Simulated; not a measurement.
KF (Pm-3m): phonons and vibrational spectra. It takes space group Pm-3m (No. 221, cubic). Conventional cell: a = 3.176 Å, b = 3.176 Å, c = 3.176 Å, α = 90.00°, β = 90.00°, γ = 90.00°. K has 8 F at 2.75 Å nearest. F has 8 K at 2.75 Å nearest. Farther neighbours and most contacts between anions are not listed. The calculation used DFT PBEsol, scalar-relativistic, plane waves, PAW, with cutoff 420 eV, 8×8×8 k-mesh, 4×4×4 q-mesh, fixed occupations in one of its runs. The space group (within 0.01 Å) is Pm-3m. The volume per atom is 16.0 Å³, the gap on the k-mesh is 6.66 eV and the highest optical mode at the zone centre (no LO-TO term) is 147 cm⁻¹. The top of the zone-centre spectrum with the field is 311 cm⁻¹ and the lowest optical zone-centre mode is 147 cm⁻¹. The mean high-frequency dielectric constant is 2.22 and the mean static dielectric constant is 10.0. The largest Born charge (third of the trace) is 1.18 e and the lowest mode on the q mesh (acoustic modes at Γ apart) is 42.4 cm⁻¹. The highest frequency on the path or at a solved wavevector is 311 cm⁻¹. The zero-point energy per atom is 28.7 meV and the heat capacity at 300 K is 23.7 J/(mol atoms K). The vibrational entropy at 300 K is 35.1 J/(mol atoms K). The Debye temperature (second moment) is 306 K and the imaginary modes on the 4×4×4 q mesh are none. It took 1 run, 2.3 min in all on 4 threads of Arm Neoverse V2, shared host (the runs of this entry). The structure is a minimum as far as tested: no mode is imaginary at the 10 irreducible wavevectors of the 4×4×4 mesh, and the softest away from the acoustic zeros lies at 42 cm⁻¹. Without the field, the optical modes at Γ form one degenerate level at 147 cm⁻¹. With the macroscopic field of the longitudinal modes the top of the zone-centre spectrum lies at 311 cm⁻¹, against 147 cm⁻¹ without it. These are harmonic frequencies at zero temperature: anharmonic shifts, linewidths and thermal expansion are left out.

[Hosts, paths, dates, database ids (printed as entryN), source tags and the programs' standing remarks are cut or masked in the printed files.]
